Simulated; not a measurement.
**Cs_B (+1) in a 54-atom cell of BP (F-43m)**

One charge state (+1) of a substitutional impurity in BP (F-43m), run in a cell of 54 host atoms with 1 B taken out and 1 Cs put in.

Program: an electronic-structure code. Level of theory: plane-wave PAW DFT, r2SCAN; relaxation and single points of a defect supercell at fixed charge in a uniform background. Results are calculated unless marked as measured.

**1. Starting point**

The cell holds 54 atoms: 26 B, 27 P and 1 Cs. Its edges and angles: a = 9.623 Å, b = 9.623 Å, c = 9.623 Å, α = 60.0°, β = 60.0°, γ = 60.0°. It derives from BP (space group F-43m). Nearest the centre at fractional (0.667, 0.333, 0.667): Cs47 at 0.00 Å, P22 at 1.96 Å, P40 at 1.96 Å, P24 at 1.96 Å, P28 at 1.96 Å, B41 at 3.21 Å, B35 at 3.21 Å, B29 at 3.21 Å. The cell carries charge +1.

Screening for the image-charge correction: ε∞ = 9.31, ε0 = 9.42, computed on the host (DFPT, PBEsol, on the r2SCAN cell), and a cell off the functional's own equilibrium shifts the ionic part.

The cell's shortest repeat is 9.6 Å.

The total moment is held at 1 μB.

**2. Relaxation, r2SCAN**

Random displacements of about 0.05 Å break the site symmetry at the start, so that the relaxation can reach a distorted minimum if there is one. Forces are taken on a 2×2×2 shifted mesh. The cell holds 1 electron fewer than the neutral one, with a uniform background that keeps it neutral on the whole. The electron count is odd, so at least one spin is unpaired; this run locks the moment at 1 μB.

File qp1_M1.relax/input.yaml:

```yaml
crystal:
  lattice:
    - [0.0, 6.80455623, 6.80455623]
    - [6.80455623, 0.0, 6.80455623]
    - [6.80455623, 6.80455623, 0.0]
  atoms:
    - { symbol: B, position: [0.0, 0.0, 0.0] }
    - { symbol: P, position: [0.25, 0.25, 0.25] }
    - { symbol: B, position: [0.0, 0.0, 0.33333333] }
    - { symbol: P, position: [0.25, 0.25, 0.58333333] }
    - { symbol: B, position: [0.0, 0.0, 0.66666667] }
    - { symbol: P, position: [0.25, 0.25, 0.91666667] }
    - { symbol: B, position: [0.0, 0.33333333, 0.0] }
    - { symbol: P, position: [0.25, 0.58333333, 0.25] }
    - { symbol: B, position: [0.0, 0.33333333, 0.33333333] }
    - { symbol: P, position: [0.25, 0.58333333, 0.58333333] }
    - { symbol: B, position: [0.0, 0.33333333, 0.66666667] }
    - { symbol: P, position: [0.25, 0.58333333, 0.91666667] }
    - { symbol: B, position: [0.0, 0.66666667, 0.0] }
    - { symbol: P, position: [0.25, 0.91666667, 0.25] }
    - { symbol: B, position: [0.0, 0.66666667, 0.33333333] }
    - { symbol: P, position: [0.25, 0.91666667, 0.58333333] }
    - { symbol: B, position: [0.0, 0.66666667, 0.66666667] }
    - { symbol: P, position: [0.25, 0.91666667, 0.91666667] }
    - { symbol: B, position: [0.33333333, 0.0, 0.0] }
    - { symbol: P, position: [0.58333333, 0.25, 0.25] }
    - { symbol: B, position: [0.33333333, 0.0, 0.33333333] }
    - { symbol: P, position: [0.58333333, 0.25, 0.58333333] }
    - { symbol: B, position: [0.33333333, 0.0, 0.66666667] }
    - { symbol: P, position: [0.58333333, 0.25, 0.91666667] }
    - { symbol: B, position: [0.33333333, 0.33333333, 0.0] }
    - { symbol: P, position: [0.58333333, 0.58333333, 0.25] }
    - { symbol: B, position: [0.33333333, 0.33333333, 0.33333333] }
    - { symbol: P, position: [0.58333333, 0.58333333, 0.58333333] }
    - { symbol: B, position: [0.33333333, 0.33333333, 0.66666667] }
    - { symbol: P, position: [0.58333333, 0.58333333, 0.91666667] }
    - { symbol: B, position: [0.33333333, 0.66666667, 0.0] }
    - { symbol: P, position: [0.58333333, 0.91666667, 0.25] }
    - { symbol: B, position: [0.33333333, 0.66666667, 0.33333333] }
    - { symbol: P, position: [0.58333333, 0.91666667, 0.58333333] }
    - { symbol: B, position: [0.33333333, 0.66666667, 0.66666667] }
    - { symbol: P, position: [0.58333333, 0.91666667, 0.91666667] }
    - { symbol: B, position: [0.66666667, 0.0, 0.0] }
    - { symbol: P, position: [0.91666667, 0.25, 0.25] }
    - { symbol: B, position: [0.66666667, 0.0, 0.33333333] }
    - { symbol: P, position: [0.91666667, 0.25, 0.58333333] }
    - { symbol: B, position: [0.66666667, 0.0, 0.66666667] }
    - { symbol: P, position: [0.91666667, 0.25, 0.91666667] }
    - { symbol: B, position: [0.66666667, 0.33333333, 0.0] }
    - { symbol: P, position: [0.91666667, 0.58333333, 0.25] }
    - { symbol: B, position: [0.66666667, 0.33333333, 0.33333333] }
    - { symbol: P, position: [0.91666667, 0.58333333, 0.58333333] }
    - { symbol: Cs, position: [0.66666667, 0.33333333, 0.66666667] }
    - { symbol: P, position: [0.91666667, 0.58333333, 0.91666667] }
    - { symbol: B, position: [0.66666667, 0.66666667, 0.0] }
    - { symbol: P, position: [0.91666667, 0.91666667, 0.25] }
    - { symbol: B, position: [0.66666667, 0.66666667, 0.33333333] }
    - { symbol: P, position: [0.91666667, 0.91666667, 0.58333333] }
    - { symbol: B, position: [0.66666667, 0.66666667, 0.66666667] }
    - { symbol: P, position: [0.91666667, 0.91666667, 0.91666667] }
  host:
    repeats: [3, 3, 3]
    atoms:
      - { symbol: B, position: [0.0, 0.0, 0.0] }
      - { symbol: P, position: [0.75, 0.75, 0.75] }
total_charge: 1
basis:
  ecutwfc: 500
  xc_grid: 2
hamiltonian:
  xc: r2scan
  pseudopotentials: { kind: paw, paw: { folder: soft_1 } }
kpoints:
  mp_grid: { grid: [2, 2, 2], shift: [0.5, 0.5, 0.5] }
magnetization:
  spin_polarized: true
  initial_magnetization: 1
  spin_locking: { lock_magnetization: hard }
scf:
  occupations: { method: fixed }
  max_iter: 80
output:
  forces: true
  charged_corrections:
    epsilon: 9.31
    static_epsilon: 9.42
    defect_position: [0.666667, 0.333333, 0.666667]
relax:
  f_tol: 0.02
  max_steps: 80
  random_displacement: { amplitude: 0.05, seed: 9077 }
checkpoint:
  write: "../qp1_M1.relax.run"
  compress: false
  write_wavefunctions: true
  write_every: 100000
```

The run is started by

```
$ dft run input.yaml --threads 4 --pin off --max-ram 7536MiB --backend cpu --events-out ev --progress --plain --runs-dir out
```

Numbers of over 12 decimals in the logs are rounded to 6 here.

Log:

```text
[... repeated set-up lines and file paths are left out, and long positions are rounded to six places ...]
Warning: This run holds its total moment fixed (magnetization.spin_locking.lock_magnetization: hard) and mixes its density by anderson or broyden (scf.mixing.algorithm, typed or taken by auto). [...]
Engine: dft, aarch64-unknown-linux-gnu
Pseudopotentials: kind: paw
Pseudopotential: B, paw, valence charge 3, recommended cutoff 500 eV (meta_gga), soft_1/B.paw
Pseudopotential: P, paw, valence charge 5, recommended cutoff 500 eV (meta_gga), soft_1/P.paw
Pseudopotential: Cs, paw, valence charge 9, recommended cutoff 500 eV (meta_gga), soft_1/Cs.paw
Functional definition: r2SCAN
  parameter k0 = 0.174
  parameter k1 = 0.065
  parameter a1 = 4.9479
  exchange = r2scan_x(k0 = k0, k1 = k1, a1 = a1)
  correlation = r2scan_c
Crystal: 54 atoms, lattice volume = 630.129 Å³
Basis set: ecut = 500 eV, 16049 PW (Γ), exchange–correlation on 144×144×144 points (8 copies of the dense FFT grid, shifted against one another)
Bands: 165, of which v1, the nominal top of the filled ones, is band 111 counted from 1 (110 counted from 0)
Symmetry: 1 space group operations
k-points: 4 of 8 (time reversal used)
Non-local potential: B, projectors of the file, l = 0: 2, l = 1: 2, l = 2: 1
Non-local potential: P, projectors of the file, l = 0: 2, l = 1: 2, l = 2: 1
Non-local potential: Cs, projectors of the file, l = 0: 3, l = 1: 2, l = 2: 2, l = 3: 2
PAW form: soft (Blöchl's): semilocal exchange-correlation on the pseudo side does not see the compensation charge
PAW frozen core: B, regenerated for the run's functional (the file was generated under x = pbe(κ = 0.804, μ = 0.219515), c = pbe(β = 0.066725))
PAW frozen core: P, regenerated for the run's functional (the file was generated under x = pbe(κ = 0.804, μ = 0.219515), c = pbe(β = 0.066725))
PAW frozen core: Cs, regenerated for the run's functional (the file was generated under x = pbe(κ = 0.804, μ = 0.219515), c = pbe(β = 0.066725))
PAW one-centre angular grid: B, 302 points (default); XC on 223 of its mesh's 2233 points in the sphere
PAW one-centre angular grid: P, 302 points (default); XC on 160 Gauss nodes
PAW one-centre angular grid: Cs, 302 points (default); XC on 160 Gauss nodes
Initial density: superposition of atomic densities (chi_scale 0.1, normalization cell, long waves kept (reshape's long-wave potential 0.05 eV rms))
Starting moments: Σ|m| = 1 μB on 54 of 54 sites
Initial wavefunctions: pseudopotential atomic-orbital guess
Functional: x = r2scan, c = r2scan; τ floored in thin density (d = 2e-4 eV/Å³)
SCF iter   1: F=—  HF=-30268.766982 eV  |F-HF|=—  |Δ(HF+E_count)|=         —  Δρ=4.29e-2 (↑4.29e-2 ↓4.22e-2)  dr2=6.22e1  dr2_τ=1.42e0  dr2_m=1.25e-2  M=1.000 μB ∫|m|=1.003 μB  β_m=1.20  ethr=3.10e-3  ⟨swp⟩=6.0  Hψ=5648  notcnv=0  defer=416
preconditioner: auto → Resta (q_TF=auto, 2.291 Å⁻¹)  ε∞=4.6  [insulator: Δε(μ)=0.006 eV  Ē_g=11.615 eV  n_scr=136 (ndim 8)  ℏωp=21.9 eV  f_vac=0.000  ε∞_Penn≈4.6]
spin=Collinear: Resta preconditioning applied to the charge; magnetization (m = ρ↑ − ρ↓) channel mixes plain (no charge-response kernel on spin).
SCF iter   2: F=—  HF=-30260.503652 eV  |F-HF|=—  |Δ(HF+E_count)|=    8.26e0  Δρ=2.97e-2 (↑2.96e-2 ↓2.97e-2)  dr2=2.50e1  dr2_τ=5.05e-2  dr2_m=3.29e-3  M=1.000 μB ∫|m|=1.055 μB  β_m=1.20  ethr=3.10e-3  ⟨swp⟩=3.8  Hψ=2278  notcnv=0  defer=419  κ⁻¹=1.0e0(r=1)
SCF iter   3: F=—  HF=-30256.891368 eV  |F-HF|=—  |Δ(HF+E_count)|=    3.61e0  Δρ=1.23e-2 (↑1.23e-2 ↓1.22e-2)  dr2=3.62e0  dr2_τ=1.23e-2  dr2_m=1.38e-3  M=1.000 μB ∫|m|=1.189 μB  β_m=1.20  ethr=3.10e-3  ⟨swp⟩=3.5  Hψ=2059  notcnv=0  defer=415  κ⁻¹=5.4e-2(r=2)
SCF iter   4: F=—  HF=-30256.652578 eV  |F-HF|=—  |Δ(HF+E_count)|=   2.39e-1  Δρ=5.44e-3 (↑5.44e-3 ↓5.39e-3)  dr2=8.12e-1  dr2_τ=2.54e-3  dr2_m=2.34e-4  M=1.000 μB ∫|m|=1.201 μB  β_m=1.20  ethr=1.64e-3  ⟨swp⟩=3.0  Hψ=2123  notcnv=0  defer=418  κ⁻¹=1.3e-2(r=3)
SCF iter   5: F=—  HF=-30256.621884 eV  |F-HF|=—  |Δ(HF+E_count)|=   3.07e-2  Δρ=1.78e-3 (↑1.77e-3 ↓1.78e-3)  dr2=9.74e-2  dr2_τ=2.93e-4  dr2_m=1.02e-4  M=1.000 μB ∫|m|=1.171 μB  β_m=1.20  ethr=3.68e-4  ⟨swp⟩=4.0  Hψ=1863  notcnv=0  defer=420  κ⁻¹=7.3e-4(r=4)
SCF iter   6: F=—  HF=-30256.627021 eV  |F-HF|=—  |Δ(HF+E_count)|=   5.14e-3  Δρ=7.68e-4 (↑7.63e-4 ↓7.68e-4)  dr2=1.07e-2  dr2_τ=1.52e-4  dr2_m=9.85e-5  M=1.000 μB ∫|m|=1.185 μB  β_m=1.20  ethr=4.41e-5  ⟨swp⟩=4.0  Hψ=2290  notcnv=0  defer=420  κ⁻¹=1.1e-4(r=5)
SCF iter   7: F=—  HF=-30256.628730 eV  |F-HF|=—  |Δ(HF+E_count)|=   1.71e-3  Δρ=4.00e-4 (↑4.00e-4 ↓3.99e-4)  dr2=2.17e-3  dr2_τ=5.95e-5  dr2_m=4.70e-6  M=1.000 μB ∫|m|=1.181 μB  β_m=1.20  ethr=4.86e-6  ⟨swp⟩=3.0  Hψ=1901  notcnv=0  defer=420  κ⁻¹=2.2e-5(r=6)
SCF iter   8: F=—  HF=-30256.629659 eV  |F-HF|=—  |Δ(HF+E_count)|=   9.29e-4  Δρ=1.32e-4 (↑1.30e-4 ↓1.32e-4)  dr2=2.61e-4  dr2_τ=5.29e-6  dr2_m=5.62e-6  M=1.000 μB ∫|m|=1.183 μB  β_m=1.20  ethr=9.82e-7  ⟨swp⟩=2.0  Hψ=1827  notcnv=0  defer=420  κ⁻¹=5.0e-6(r=7)
SCF iter   9: F=—  HF=-30256.629784 eV  |F-HF|=—  |Δ(HF+E_count)|=   1.25e-4  Δρ=4.12e-5 (↑4.12e-5 ↓3.93e-5)  dr2=3.01e-5  dr2_τ=2.31e-7  dr2_m=6.95e-7  M=1.000 μB ∫|m|=1.183 μB  β_m=1.20  ethr=1.18e-7  ⟨swp⟩=2.0  Hψ=1797  notcnv=0  defer=420  κ⁻¹=1.1e-6(r=8)
SCF iter  10: F=—  HF=-30256.629793 eV  |F-HF|=—  |Δ(HF+E_count)|=   8.81e-6  Δρ=1.67e-5 (↑1.67e-5 ↓1.63e-5)  dr2=4.70e-6  dr2_τ=9.81e-8  dr2_m=1.00e-7  M=1.000 μB ∫|m|=1.183 μB  β_m=1.20  ethr=4.52e-9  ⟨swp⟩=5.1  Hψ=4072  notcnv=0  κ⁻¹=3.0e-7(r=8)
SCF iter  11: F=—  HF=-30256.629792 eV  |F-HF|=—  |Δ(HF+E_count)|=   5.85e-7  Δρ=8.05e-6 (↑7.69e-6 ↓8.05e-6)  dr2=1.05e-6  dr2_τ=3.93e-8  dr2_m=2.30e-8  M=1.000 μB ∫|m|=1.183 μB  β_m=1.20  ethr=2.13e-9  ⟨swp⟩=4.0  Hψ=3140  notcnv=0  κ⁻¹=3.5e-7(r=8)
SCF iter  12: F=-30256.629792 eV  HF=-30256.629792 eV  |F-HF|=1.63e-8  |Δ(HF+E_count)|=   2.29e-7  Δρ=3.21e-6 (↑3.21e-6 ↓3.09e-6)  dr2=1.68e-7  dr2_τ=7.96e-9  dr2_m=5.96e-9  M=1.000 μB ∫|m|=1.183 μB  ethr=4.76e-10  ⟨swp⟩=4.0  Hψ=3137  notcnv=0
SCF 1 converged in 12 iterations: F = -30256.629792 eV  dr2 = 1.68e-7
  greatest PAW one-centre occupation: 0.911 electrons in one spin orbital (limit 2), on the Cs atom at site 46 (counted from 0), in its partial waves of l = 0
relax step   1: F+E_penalty+E_count = -30256.62979213 eV  Δ(F+E_penalty+E_count) = +0.000e0 eV  max|allowed force component| = 1.251e1 eV/Å  Δτ_max = 0.0000 Å  (12 SCF iters, dr2 threshold 1.00e-5 eV, accepted)
[... the SCF cycles and remarks between the steps are left out from here to the last step ...]
[...]
SCF iter   4: F=—  HF=-30278.563127 eV  |F-HF|=—  |Δ(HF+E_count)|=   1.46e-5  Δρ=4.66e-5 (↑4.66e-5 ↓4.59e-5)  dr2=3.91e-5  dr2_τ=1.05e-7  dr2_m=2.19e-7  M=1.000 μB ∫|m|=2.192 μB  β_m=1.20  ethr=6.38e-8  ⟨swp⟩=2.8  Hψ=1811  notcnv=0  defer=419  κ⁻¹=9.9e-3(r=3)
SCF iter   5: F=—  HF=-30278.562937 eV  |F-HF|=—  |Δ(HF+E_count)|=   1.91e-4  Δρ=1.30e-5 (↑1.25e-5 ↓1.30e-5)  dr2=3.31e-6  dr2_τ=3.01e-8  dr2_m=1.13e-7  M=1.000 μB ∫|m|=2.192 μB  β_m=1.20  ethr=1.77e-8  ⟨swp⟩=2.5  Hψ=1872  notcnv=0  defer=419  κ⁻¹=1.6e-3(r=4)
SCF iter   6: F=—  HF=-30278.562938 eV  |F-HF|=—  |Δ(HF+E_count)|=   1.22e-6  Δρ=6.42e-6 (↑6.42e-6 ↓6.35e-6)  dr2=9.10e-7  dr2_τ=5.32e-9  dr2_m=1.91e-8  M=1.000 μB ∫|m|=2.192 μB  β_m=1.20  ethr=1.50e-9  ⟨swp⟩=3.0  Hψ=1918  notcnv=0  defer=419  κ⁻¹=4.7e-4(r=5)
SCF iter   7: F=—  HF=-30278.562938 eV  |F-HF|=—  |Δ(HF+E_count)|=   3.23e-7  Δρ=2.95e-6 (↑2.95e-6 ↓2.83e-6)  dr2=1.57e-7  dr2_τ=1.24e-9  dr2_m=4.26e-9  M=1.000 μB ∫|m|=2.192 μB  β_m=1.20  ethr=4.12e-10  ⟨swp⟩=3.0  Hψ=1847  notcnv=0  defer=419  κ⁻¹=5.9e-5(r=6)
SCF iter   8: F=—  HF=-30278.562938 eV  |F-HF|=—  |Δ(HF+E_count)|=   8.36e-8  Δρ=1.44e-6 (↑1.44e-6 ↓1.39e-6)  dr2=3.21e-8  dr2_τ=3.21e-10  dr2_m=9.48e-10  M=1.000 μB ∫|m|=2.192 μB  β_m=1.20  ethr=4.52e-11  ⟨swp⟩=5.0  Hψ=3567  notcnv=0  κ⁻¹=1.2e-5(r=7)
SCF iter   9: F=-30278.562938 eV  HF=-30278.562938 eV  |F-HF|=3.06e-9  |Δ(HF+E_count)|=   1.52e-8  Δρ=5.96e-7 (↑5.71e-7 ↓5.96e-7)  dr2=5.59e-9  dr2_τ=6.07e-11  dr2_m=2.69e-10  M=1.000 μB ∫|m|=2.192 μB  ethr=1.45e-11  ⟨swp⟩=4.6  Hψ=3466  notcnv=0
SCF 10 converged in 9 iterations: F = -30278.562938 eV  dr2 = 5.59e-9
relax step  10: F+E_penalty+E_count = -30278.56293817 eV  Δ(F+E_penalty+E_count) = -1.408e-3 eV  max|allowed force component| = 7.558e-3 eV/Å  Δτ_max = 0.0162 Å  (9 SCF iters, accepted)
NSCF: frozen V_eff on 4 k-points
the band table was solved once a step of the walk had ended and its energy, with any forces and stress, was formed, with the checks that follow a solve (7928 applications of the Hamiltonian). They found nothing against the state; [...]
iter 1 solved again at ethr=2.53e-12 eV; its pass at ethr=3.10e-3 eV (dr2=5.59e-9 eV) is discarded
SCF iter   1: F=—  HF=-30278.562938 eV  |F-HF|=—  |Δ(HF+E_count)|=         —  Δρ=5.95e-7 (↑5.71e-7 ↓5.95e-7)  dr2=5.59e-9  dr2_τ=6.07e-11  dr2_m=2.67e-10  M=1.000 μB ∫|m|=2.192 μB  β_m=1.20  ethr=2.53e-12  ⟨swp⟩=1.0  Hψ=3672  notcnv=0
SCF iter   2: F=-30278.562938 eV  HF=-30278.562938 eV  |F-HF|=1.60e-9  |Δ(HF+E_count)|=   2.77e-9  Δρ=4.20e-7 (↑4.13e-7 ↓4.20e-7)  dr2=3.09e-9  dr2_τ=2.10e-11  dr2_m=2.08e-11  M=1.000 μB ∫|m|=2.192 μB  ethr=2.53e-12  ⟨swp⟩=3.9  Hψ=2605  notcnv=0
SCF 11 converged in 2 iterations: F = -30278.562938 eV  dr2 = 3.09e-9
NSCF: frozen V_eff on 4 k-points
the band table was solved once a step of the walk had ended and its energy, with any forces and stress, was formed, with the checks that follow a solve (4869 applications of the Hamiltonian). They found nothing against the state; [...]
SCF converged after 2 iterations
Stability not checked: this state was not tested for a lower state beside it, because the mixer in use, unlike msr1, does not test its closes by its own steps (another_mixer; see scf.mixing.algorithm and scf.lower_state_search)
Magnetization: 1.0000 μB (111.0000 up, 110.0000 down)
Absolute magnetization: 2.1979 μB (∫|ρ↑−ρ↓|, with the PAW one-centre terms)
Spin contamination: 0.5240 ħ² per cell (⟨S²⟩ above its minimum at these occupations)
Per-site moments (μB) at R_I (Å): [(0.00107896, 0.807414), (0.013480, 0.804263), (0.00057227, 0.807083), [... 51 left out ...]
Free energy (F): -30278.562938 eV
Harris-Foulkes:  -30278.562938 eV  (|F-HF|=1.60e-9)
Internal energy: -30278.562938 eV  (E = F + TS)
E sigma→0 (E₀):  -30278.562938 eV
Fermi energy:    10.437539 (↑ 10.437539, ↓ 10.103428) eV
--- Per-component energies (eV) ---
  E_band       = 589.986461
  E_kinetic    = 3380.927863
  E_local      = -1647.884285  (includes V_loc(G=0)·N_el)
  E_nonlocal   = 1065.552631
  E_hartree    = 495.273685
  E_xc         = -2881.622190
  E_vxc        = -3058.992228  (∫ρ·V_xc dr)
  E_paw        = -22439.364111  (= ΣΔE_a)
  E_vpaw       = -278.979463  (= ΣTr[D̂ρ^β])
  E_aug_tail   = 0.000001  (compensation charges beyond the density's cutoff)
  E_vtau       = 138.814575  (kinetic-family band-sum trace: ∫τ·v_τ [+ j·A + Jᵃ·Aᵃ] dr)
  E_ewald      = -8248.564173
  E_core_change = -2.882358  (= ΣΔE_core)
  E_smearing   = -0.000000  (= −TS)
  E_closure    = 0.000000  (closes the sum)
  E_deformation_potential = 17.020575  (in the stress; not in F)
  Σ components = -30278.562938   (vs F -30278.562938, Δ=0.00e0)
--- Forces (eV/Å), atoms counted from 1 ---
  atom   1  B      0.00007424     0.00041357    -0.00005748
  atom   2  P     -0.00004351    -0.00004833     0.00011643
  [... 19 atoms left out ...]
  atom  22  P     -0.00754737    -0.00374665    -0.00717918
  [... 1 atom left out ...]
  atom  24  P     -0.00350434    -0.00233138     0.00463192
  atom  25  B     -0.00015616     0.00133426     0.00052804
  [... 2 atoms left out ...]
  atom  28  P     -0.00143888     0.00443564    -0.00173391
  atom  29  B     -0.00225835    -0.00262842    -0.00248389
  [... 5 atoms left out ...]
  atom  35  B     -0.00090555     0.00104579     0.00017854
  [... 4 atoms left out ...]
  atom  40  P      0.00456055    -0.00278176    -0.00464806
  atom  41  B      0.00018609     0.00087361     0.00001564
  [... 3 atoms left out ...]
  atom  45  B     -0.00167406    -0.00225575    -0.00170960
  [... 1 atom left out ...]
  atom  47  Cs     0.00081077    -0.00126096     0.00480252
  [... 7 atoms left out ...]
  max |Σ_I F_I| component: 5.28e-4 eV/Å
--- Charged-cell corrections in eV (Makov–Payne, q = +1.000 e, ε = 9.420) ---
  F (periodic)     = -30278.562938  (uncorrected; the corrections below are reported, never added to it)
  E_corr1          = +0.257494  (monopole, q²α_M/2εL)
  F Makov-Payne    = -30278.305444  (F + E_corr1; no measured alignment; for a localised charge, not one spread in a band: unchecked)
  no potential alignment in this run, which stands beside a crystal: run the host's input off dft write-host-input, and read the two finished runs by dft place-levels (neither reads a slab, a wire or a sheet, whose cell leaves a vacuum)
--- Band table (eV; the first three rows and the last of 8) ---
  k-point 0 ↑: bands = ["-12.5609", "-6.6683", "-5.7102", "-5.3396", [... 157 left out ...] "15.9814", "16.6930", "16.8549", "16.8555"]
  k-point 1 ↑: bands = ["-12.5607", "-6.4647", "-5.9643", "-5.6118", [... 157 left out ...] "16.0772", "16.0843", "16.1980", "16.2381"]
  [... further k-points left out ...]
--- Relaxed structure (10 steps of the walk, 8 accepted, 0 SCFs on fresh bases) ---
  F+E_penalty+E_count = -30278.56293817 eV   max|allowed force component| = 7.558e-3 eV/Å
  atoms:
    - { symbol: B, position: [7.819439688034241e-5, -0.000582, 8.619869156984951e-5] }
    - { symbol: P, position: [0.249170, 0.250008, 0.249204] }
    [... 19 atoms left out ...]
    - { symbol: P, position: [0.553697, 0.220610, 0.553735] }
    [... 1 atom left out ...]
    - { symbol: P, position: [0.551449, 0.218234, 1.011406] }
    - { symbol: B, position: [0.327391, 0.335295, 0.001103] }
    [... 2 atoms left out ...]
    - { symbol: P, position: [0.551587, 0.677755, 0.551564] }
    - { symbol: B, position: [0.328162, 0.334868, 0.668121] }
    [... 5 atoms left out ...]
    - { symbol: B, position: [0.327418, 0.667766, 0.668579] }
    [... 4 atoms left out ...]
    - { symbol: P, position: [1.011298, 0.218301, 0.551494] }
    - { symbol: B, position: [0.668032, -0.005012, 0.668054] }
    [... 3 atoms left out ...]
    - { symbol: B, position: [0.668090, 0.334855, 0.328195] }
    [... 1 atom left out ...]
    - { symbol: Cs, position: [0.667941, 0.334342, 0.668100] }
    [... 7 atoms left out ...]
```

Wall time 8.8 min (4 threads of Arm Neoverse V2, shared host); peak memory 3.6 GiB.

Relaxation path:

```tsv
step	energy less that of the first step (eV)	largest force component (eV/Å)
1	0.0000	12.5095
2	-11.3106	6.7217
3	-17.8405	3.6079
4	-20.9045	1.7378
5	-21.8958	0.5397
6	-21.9285	0.1284
7	-21.9233	0.1960
8	-21.9317	0.0373
9	-21.9314	0.0728
10	-21.9331	0.0076
```

Relaxation steps 7, 9 were tried and not accepted.

The atoms that moved most (Å, from the sites as typed, ahead of the random displacement, the mean shift of all atoms taken out):

```tsv
atom	dx	dy	dz	length
P24	0.431	0.431	-0.430	0.746
P40	-0.430	0.430	0.431	0.745
P28	0.429	-0.429	0.429	0.743
P22	-0.399	-0.400	-0.399	0.691
B11	0.030	0.027	0.027	0.049
B43	0.027	0.027	0.030	0.048
B53	0.026	0.030	0.026	0.048
B51	-0.030	-0.024	0.023	0.045
```

The largest force component ends at 0.0076 eV/Å, within the tolerance of 0.02 eV/Å. The energy fell by 21.93 eV, counted from the randomly displaced start.

Neighbours of Cs47 at the end:

```tsv
atom	distance (Å)
P22	2.690
P24	2.698
P40	2.698
P28	2.698
B43	3.217
B11	3.217
B53	3.219
B37	3.240
B5	3.240
B25	3.241
B9	3.243
B35	3.243
B51	3.244
B41	3.265
B29	3.267
B45	3.268
```

(Continued in part 2 of 2.)

[Logs are printed without paths, hosts, clocks, repeated set-up lines and the standing remarks that a program may print on its own settings, such as how far it seeks lower states.]

[Hosts, paths, dates, database ids (printed as entryN), source tags and the programs' standing remarks are cut or masked in the printed files.]

[A defect's name tells the site on which it was built; relaxed atoms can leave that site.]

[For some hosts the program warned that the k-mesh of the response run may be too coarse for force constants and the static dielectric constant; such warnings are not shown here.]
